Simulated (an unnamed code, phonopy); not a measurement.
# KBr: free energy at 300 K against volume, fitted and tested on a withheld row

System: KBr, 1 K and 1 Br in the cell, space group Fm-3m. From the study “How KBr (Fm-3m) expands on warming”.

Method: DFT r2SCAN, scalar-relativistic, plane waves, PAW (unnamed code).

Results; the value marked ? is withheld:

```csv
volume (Å³/atom),free energy at 300 K (meV/atom)
36.092,5.48
36.636,4.06
37.363,?
38.015,3.55
38.678,4.68
39.353,6.60
```

Choose a law, fit it, and give the withheld free energy at 300 K (volume = 37.363 Å³/atom).

**Law.** Energy against volume follows the Birch–Murnaghan form, which is a polynomial in the Eulerian strain: second order (which fixes B′ at 4), a parabola in t = (V/38.015)^(−2/3) − 1. In symbols, E = c0 + c1 t + c2 t², with free energy at 300 K in meV/atom.

**Fit.** Least squares on 5 rows gives c0 = 3.5499, c1 = -60.0304 and c2 = 3253.13.

```csv
volume (Å³/atom),t,computed,fit,computed − fit
36.092,0.035212,5.48,5.470,0.010
36.636,0.024939,4.06,4.076,-0.016
38.015,0,3.55,3.550,0.000
38.678,-0.011461,4.68,4.665,0.015
39.353,-0.022797,6.60,6.609,-0.009
```

The slope vanishes at t = 0.009227, so the minimum lies at V = 38.015 × (1 + t)^(−3/2) = 37.49 Å³/atom. There B = V d²E/dV² = (4/9)(1 + t)² (d²E/dt²) / V = 12.6 GPa.

**Prediction.** At volume = 37.363 Å³/atom, t = 0.0116, so the law predicts 3.291 meV/atom. The computed value is 3.27 meV/atom, 0.021 below the prediction. The row lies between fitted rows, so this is an interpolation. The miss is 1.8 times the rms residual of the fit, 0.012.

Measured cost of this study's runs, whether or not they are used above (unnamed code, r2SCAN, KBr, 2 atoms), all on 4 threads of Arm Neoverse V1, shared host:

| run | k-mesh | cutoff | q-mesh | wall time |
| --- | --- | --- | --- | --- |
| SCF | 6×6×6 | 500 eV | – | 1.7 s |
| cell relaxation | 6×6×6 | 500 eV | – | 3.2 s |
| cell relaxation | 8×8×8 | 500 eV | – | 6.1 s |
| DFPT phonons and thermal expansion | 8×8×8 | 580 eV | 4×4×4 | 2.1 h |

[Logs are printed without paths, hosts, clocks, repeated set-up lines and the standing remarks that a program may print on its own settings, such as how far it seeks lower states.]

[Hosts, paths, dates, database ids (printed as entryN), source tags and the programs' standing remarks are cut or masked in the printed files.]

[A step with changed settings may run another functional than the one named; its input shows which.]
